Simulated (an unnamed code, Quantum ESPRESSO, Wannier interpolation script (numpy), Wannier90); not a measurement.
# CdAg: spin Hall conductivity from Wannier functions, part 2 of 2

Aim: the intrinsic spin Hall conductivity of CdAg and its change with filling.

Quantum ESPRESSO and Wannier90; PBE, plane waves, spinors with spin–orbit coupling; Wannier interpolation.

So far. Step 2 (SCF on spinors): The run, held to time reversal, converged; its Fermi energy lies at 16.67 eV on this program's zero.

## (7) Check of the interpolation

Level of this step: PBE plane-wave DFT on spinors with spin-orbit coupling, PseudoDojo norm-conserving fully relativistic potentials; Wannier interpolation (Wannier90).

Before any sum the model is held against the path.

The input, w.win:

```
(the same file with)
geninterp = true
```

On the command line:

```
> OMP_NUM_THREADS=1 postw90.x w > geninterp.out
```

Output:

```text
[excerpt: banners, tables of k-points and intermediate centres left out]
                                    SYSTEM
                                    ------
                              Lattice Vectors (Ang)
                    a_1     1.680622  -2.399279   0.000000
                    a_2     1.680622   2.399279   0.000000
                    a_3     0.000000   0.000000   4.693352
                   Unit Cell Volume:      37.84982  (Ang^3)
                        Reciprocal-Space Vectors (Ang^-1)
                    b_1     1.869304  -1.309390   0.000000
                    b_2     1.869304   1.309390  -0.000000
                    b_3    -0.000000   0.000000   1.338741
 *----------------------------------------------------------------------------*
 |   Site       Fractional Coordinate          Cartesian Coordinate (Ang)     |
 +----------------------------------------------------------------------------+
 | cd   1   0.50000   0.50000   0.50000   |    1.68062   0.00000   2.34668    |
 | ag   1   0.00000   0.00000   0.00000   |    0.00000   0.00000   0.00000    |
 *----------------------------------------------------------------------------*
 *-------------------------------- POSTW90 -----------------------------------*
 |  Number of Wannier Functions               :                36             |
 |  Number of electrons per state             :                 1             |
 |  Scissor shift applied to conduction bands :             0.000             |
 |  Number of valence bands                   :       not defined             |
 |  Fermi energy (eV)                         :             0.000             |
 |  Output verbosity (1=low, 5=high)          :                 1             |
 |  Timing Level (1=low, 5=high)              :                 1             |
[... cut ...]
 *----------------------------------------------------------------------------*
 *------------------------Generic Band Interpolation--------------------------*
 |  Compute Properties at given k-points      :                 T             |
 |  Calculate band gradients                  :                 F             |
 |  Write data into a single file             :                 T             |
 *----------------------------------------------------------------------------*
 *---------------------------------- K-MESH ----------------------------------*
 +----------------------------------------------------------------------------+
 |                    Distance to Nearest-Neighbour Shells                    |
 |                    ------------------------------------                    |
 |          Shell             Distance (Ang^-1)          Multiplicity         |
 |          -----             -----------------          ------------         |
 +----------------------------------------------------------------------------+
 | The b-vectors are chosen automatically                                     |
 | The following shells are used:                       1,  2,  3             |
 +----------------------------------------------------------------------------+
 |                        Shell   # Nearest-Neighbours                        |
 |                        -----   --------------------                        |
 |                          1               2                                 |
 |                          2               4                                 |
 |                          3               2                                 |
 +----------------------------------------------------------------------------+
 | Completeness relation is fully satisfied [Eq. (B1), PRB 56, 12847 (1997)]  |
 +----------------------------------------------------------------------------+
 |                  b_k Vectors (Ang^-1) and Weights (Ang^2)                  |
 |                  ----------------------------------------                  |
 |            No.         b_k(x)      b_k(y)      b_k(z)        w_b           |
 |            ---        --------------------------------     --------        |
 +----------------------------------------------------------------------------+
 |                           b_k Directions (Ang^-1)                          |
 |                           -----------------------                          |
 |            No.           x           y           z                         |
 |            ---        --------------------------------                     |
 +----------------------------------------------------------------------------+
 Reading restart information from file w.chk :
 written on   at 00:55:58 ... done
 *---------------------------------------------------------------------------*
 |                      Generic Band Interpolation routines                  |
 *---------------------------------------------------------------------------*
 |                                All done.                                  |
 *---------------------------------------------------------------------------*
 *===========================================================================*
 *===========================================================================*
 All done: postw90 exiting
```

Wannier model against the run's bands. Electronic bands along the path, in eV, zero at the Fermi level; # counts the bands kept:

```
  point    #11    #12    #13    #14    #15    #16    #17    #18
      Γ  -4.03  -4.03  -1.48  -1.48   1.56   1.56  11.98  11.98
halfway  -4.34  -4.34   1.42   1.42   2.40   2.41   8.50   8.50
      Y  -1.73  -1.72   1.20   1.20   5.01   5.01   5.65   5.65
halfway  -1.18  -1.17   1.15   1.15   3.15   3.15   5.98   5.98
     C0   0.04   0.04   0.20   0.20   1.42   1.42   7.45   7.45
halfway  -2.68  -2.68  -1.40  -1.40   5.53   5.55   6.08   6.09
     Σ0   0.04   0.04   0.20   0.20   1.42   1.42   7.45   7.45
halfway  -3.95  -3.95   2.00   2.00   2.50   2.51   5.91   5.91
      Γ  -4.03  -4.03  -1.48  -1.48   1.56   1.56  11.98  11.98
halfway  -4.08  -4.08  -3.77  -3.73   5.52   5.54  12.98  12.98
      Z  -4.36  -4.35  -4.11  -4.10  11.11  11.19  11.29  11.40
```

The same for DFT:

```
point    #11    #12    #13    #14   #15   #16    #17    #18
    Γ  -4.03  -4.03  -1.48  -1.48  1.56  1.56  11.03  11.03
    Y  -1.81  -1.81   1.02   1.02  4.30  4.30   4.88   4.88
   C0   0.06   0.06   0.24   0.24  1.44  1.44   6.21   6.21
   Σ0   0.06   0.06   0.24   0.24  1.44  1.44   6.21   6.21
    Γ  -4.03  -4.03  -1.48  -1.48  1.56  1.56  11.03  11.03
    Z  -4.36  -4.36  -4.10  -4.10  9.37  9.37   9.72   9.72
```

Read from the output:

* miss along the path near the Fermi energy, r.m.s.: 0.0668 eV
* miss along the path near the Fermi energy, largest: 0.1841 eV

## (8) Sums over the zone

Now the model is summed over the zone. Several meshes show the convergence; the finer ones use the symmetry of the state to skip equivalent points.

A script takes Wannier90's subspace and gauge as they are, with no iterations of its own, and reads the exact spin matrices. Pairs of states closer than 0.02 eV are damped in the spin and orbital sums (the key broadening serves the optics alone). Meshes are rounded to multiples of the Wannier mesh, and the results are averaged over the point group, which imposes its zeros and equalities. 

The input, berry.in:

```
seed = w
model = wannier90
reduce_mesh = true
fermi_energy = 16.66979
temperature = 300
threads = 4
electrons = 23
meshes = 25 25 15  50 50 30  75 75 45
outer_window = 6.39 50.89
frozen_window = 6.39 19.67
broadening = 0.1
```

On the command line:

```
> python berry.py berry.in
```

Output:

```text
Wannier interpolation of Berry-phase quantities

 bands 74, functions 36, k-points 75 (5 5 3), neighbours 8
 states in the outer window: 64 to 72; frozen: 22 to 26
 subspace: Omega_I = 25.7151 A^2 [...]; least singular value of the projections 2.54e-01; [...]; share on the trial orbitals 0.9866
 total spread 32.4941 A^2
   n      centre (A)                     spread (A^2)
   1    1.6830   -0.4686    1.8963     1.0199
   2    1.7018   -0.6158    2.2585     1.0273
   3    1.6805   -0.4764    2.7883     1.0189
   4    1.6852   -0.0886    2.9602     1.0824
   5    1.0217   -0.0011    2.3454     1.0424
   6    1.0117   -0.0152    2.3470     1.0403
[...]
sums are averaged over 16 operations of the point group (8 with time reversal)
 Fermi level of the model for 23 electrons at 300 K: 16.3645 eV (-305 meV from the typed one)
 model ready after 9 s

 anomalous Hall conductivity at the Fermi level (S/cm)
   mesh            T = 0: yz          zx          xy    |  T: yz          zx          xy       seconds   points summed
   25   25   15          0.0         0.0         0.0  |         0.0         0.0         0.0       7.1      9375
   50   50   30          0.0         0.0         0.0  |         0.0         0.0         0.0      10.1     13950
   75   75   45          0.0         0.0         0.0  |         0.0         0.0         0.0      27.0     38400
 mesh 25 25 15: spin Hall z:xy x:yz y:zx      32.9      35.4     -11.2; orbital    -449.9    -451.6    -103.8; Nernst   0.000   0.000   0.000
 mesh 50 50 30: spin Hall z:xy x:yz y:zx      38.2      33.6      -7.6; orbital    -437.3    -452.0     -68.0; Nernst   0.000   0.000   0.000
 mesh 75 75 45: spin Hall z:xy x:yz y:zx      32.7      42.8       9.5; orbital    -435.4    -451.1     -77.1; Nernst   0.000   0.000   0.000
 largest part removed by the averaging on the shifted mesh 25 25 15 (noise of model and mesh): ahc 1, shc 21, ohc 286

 at the Fermi level, T = 300 K: states below 23.001, density of states 0.518 /eV a cell
[...]
plasma energies xx yy zz (eV):    8.737    9.152    8.663
[...]
spin Hall conductivity ((hbar/e) S/cm); rows current, columns field
   x         0.0        0.0        0.0
             0.0        0.0       42.8
             0.0      -47.8        0.0
   y         0.0        0.0      -60.7
             0.0        0.0        0.0
             9.5        0.0        0.0
   z         0.0       32.7        0.0
           -37.8        0.0        0.0
             0.0        0.0        0.0
 orbital (atom-centred) Hall conductivity ((hbar/e) S/cm); rows current, columns field
   x         0.0        0.0        0.0
             0.0        0.0     -451.1
             0.0      245.9        0.0
   y         0.0        0.0      456.3
             0.0        0.0        0.0
           -77.1        0.0        0.0
   z         0.0     -435.4        0.0
           530.0        0.0        0.0
             0.0        0.0        0.0
[...]
done after 53 s
```

The job ended after 54 s (4 threads; peak memory 0.41 GiB).

The model misses the run's bands near the Fermi energy by more than 50 meV r.m.s. or 400 meV, so its sums are not taken as properties.

This step gave:

```
least singular value of the projections            : 0.2542
miss along the path near the Fermi energy, r.m.s.  : 0.0668 eV
miss along the path near the Fermi energy, largest : 0.1841 eV
```

## (9) Spin Hall conductivity by postw90

postw90 gives one component by its own formula, as a check of size and sign.

The input, w.win:

```
(the same file with)
berry = true
berry_task = shc
shc_method = qiao
berry_kmesh = 20 20 12
shc_alpha = 3
shc_beta = 1
shc_gamma = 2
kubo_adpt_smr = false
kubo_smr_fixed_en_width = 0.1
fermi_energy_min = 15.6698
fermi_energy_max = 17.6698
fermi_energy_step = 0.1
```

On the command line:

```
> OMP_NUM_THREADS=1 mpirun -n 4 postw90.x w > shc.out
```

Output:

```text
[excerpt: banners, tables of k-points and intermediate centres left out]
                                    SYSTEM
                                    ------
                              Lattice Vectors (Ang)
                    a_1     1.680622  -2.399279   0.000000
                    a_2     1.680622   2.399279   0.000000
                    a_3     0.000000   0.000000   4.693352
                   Unit Cell Volume:      37.84982  (Ang^3)
                        Reciprocal-Space Vectors (Ang^-1)
                    b_1     1.869304  -1.309390   0.000000
                    b_2     1.869304   1.309390  -0.000000
                    b_3    -0.000000   0.000000   1.338741
 *----------------------------------------------------------------------------*
 |   Site       Fractional Coordinate          Cartesian Coordinate (Ang)     |
 +----------------------------------------------------------------------------+
 | cd   1   0.50000   0.50000   0.50000   |    1.68062   0.00000   2.34668    |
 | ag   1   0.00000   0.00000   0.00000   |    0.00000   0.00000   0.00000    |
 *----------------------------------------------------------------------------*
 *-------------------------------- POSTW90 -----------------------------------*
 |  Number of Wannier Functions               :                36             |
 |  Number of electrons per state             :                 1             |
 |  Scissor shift applied to conduction bands :             0.000             |
 |  Number of valence bands                   :       not defined             |
 |  Fermi energy     :      21 steps from   15.670 to   17.670 eV             |
 |  Output verbosity (1=low, 5=high)          :                 1             |
 |  Timing Level (1=low, 5=high)              :                 1             |
[... cut ...]
 +----------------------------------------------------------------------------+
 | Completeness relation is fully satisfied [Eq. (B1), PRB 56, 12847 (1997)]  |
 +----------------------------------------------------------------------------+
 |                  b_k Vectors (Ang^-1) and Weights (Ang^2)                  |
 |                  ----------------------------------------                  |
 |            No.         b_k(x)      b_k(y)      b_k(z)        w_b           |
 |            ---        --------------------------------     --------        |
 +----------------------------------------------------------------------------+
 |                           b_k Directions (Ang^-1)                          |
 |                           -----------------------                          |
 |            No.           x           y           z                         |
 |            ---        --------------------------------                     |
 +----------------------------------------------------------------------------+
 Reading restart information from file w.chk :
 written on   at 00:55:58 ... done
 Reading overlaps from w.mmn in get_AA_R
 Reading spin matrices from w.spn in get_SS_R : Created
 Reading spin matrices from w.spn in get_SHC_R : Created
 Reading overlaps from w.mmn in get_SHC_R
 Properties calculated in module  b e r r y
   * Spin Hall Conductivity
     Qiao's SHC (Phys.Rev.B 98.214402)
     Fermi energy scan
 Calculation started
   k-points       wall      diff
 Interpolation grid: 20 20 12
 Using fixed smearing
       fixed smearing width    0.100 eV
 Output data files related to Spin Hall conductivity:
   * w-shc-fermiscan.dat
 All done: postw90 exiting
```

T = 0 K, mesh [20, 20, 12]. Table of spin Hall conductivity, y:zx by shift of the Fermi energy, zero at the Fermi energy typed for the model:

```
shift of the Fermi energy (eV)  spin Hall conductivity, y:zx ((hbar/e) S/cm)
                        -1.000                                           123
                        -0.900                                          58.3
                        -0.800                                          49.4
                        -0.700                                          42.4
                        -0.600                                          43.6
                        -0.500                                          42.8
                        -0.400                                          45.1
                        -0.300                                            30
                        -0.200                                          27.8
                        -0.100                                          59.1
                         0.000                                          80.3
                         0.100                                           3.2
                         0.200                                          -0.5
                         0.300                                          49.8
                         0.400                                            39
                         0.500                                         -16.9
                         0.600                                           -29
                         0.700                                         -55.6
                         0.800                                         -55.6
                         0.900                                         -67.9
                         1.000                                           -72
```

The scan is centred on the Fermi energy typed for the model. At zero temperature and on this coarse mesh it is a rough check.

## (10) Summary of results

| Quantity | Value |
| --- | --- |
| Hall conductivities | none obtained |

In words: No Hall value is taken from this chain: the model missed its limits, as told above.

[Logs and program files are shortened in this print: banners, set-up blocks, solver, clock and traceback lines can be left out without a mark of their own.]

[Logs are printed without paths, hosts, clocks, repeated set-up lines and the standing remarks that a program may print on its own settings, such as how far it seeks lower states.]

[Hosts, paths, dates, database ids (printed as entryN), source tags and the programs' standing remarks are cut or masked in the printed files.]

[Where a cell is said to come from a database of computed structures, the database is the Materials Project.]

[Lattice constants of own cells that a recipe calls measured were typed without a cited source.]

[This study's Quantum ESPRESSO runs used version 7.5.]
